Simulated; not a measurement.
# Calculated records

```
! title: ZnSe (Stilleite, F-43m): thermal expansion from first principles
! method: DFT LDA, scalar-relativistic, plane waves, PAW; PAW set soft_1
! program: unnamed code
! settings of one run: cutoff 487.2 eV, 8×8×8 k-mesh, fixed occupations, search for lower states off, highest temperature 800 K, 4×4×4 q-mesh, PAW set soft 1
! cost: 4 runs, 5.5 min in all on 8 threads of Arm Neoverse V2, shared host (the runs of this entry)
! notes: The program’s warnings: phonon interpolation lacks quadrupole term and thermal expansion settings.
! settings of these figures: LDA, 487.2 eV, k 8×8×8, q 4×4×4
! volume expansion coefficient at 298 K: 21.74 1e-6/K
! C_P at 298 K: 23.70 J/mol-atom/K
! entropy at 298 K: 35.59 J/mol-atom/K
! isothermal bulk modulus at 298 K: 67.97 GPa
! Grüneisen parameter at 298 K: 0.8205
! volume at 298 K: 21.73 Å³/atom
! principal linear expansion coefficients at 298 K: 7.246, 7.246, 7.246 1e-6/K
CELL_PARAMETERS angstrom
0.00000 2.78368 2.78368
2.78368 0.00000 2.78368
2.78368 2.78368 0.00000
ATOMIC_POSITIONS crystal
Zn 0.00000 0.00000 0.00000
Se 0.25000 0.25000 0.25000
```

[Logs are printed without paths, hosts, clocks, repeated set-up lines and the standing remarks that a program may print on its own settings, such as how far it seeks lower states.]

[Hosts, paths, dates, database ids (printed as entryN), source tags and the programs' standing remarks are cut or masked in the printed files.]

[A step with changed settings may run another functional than the one named; its input shows which.]
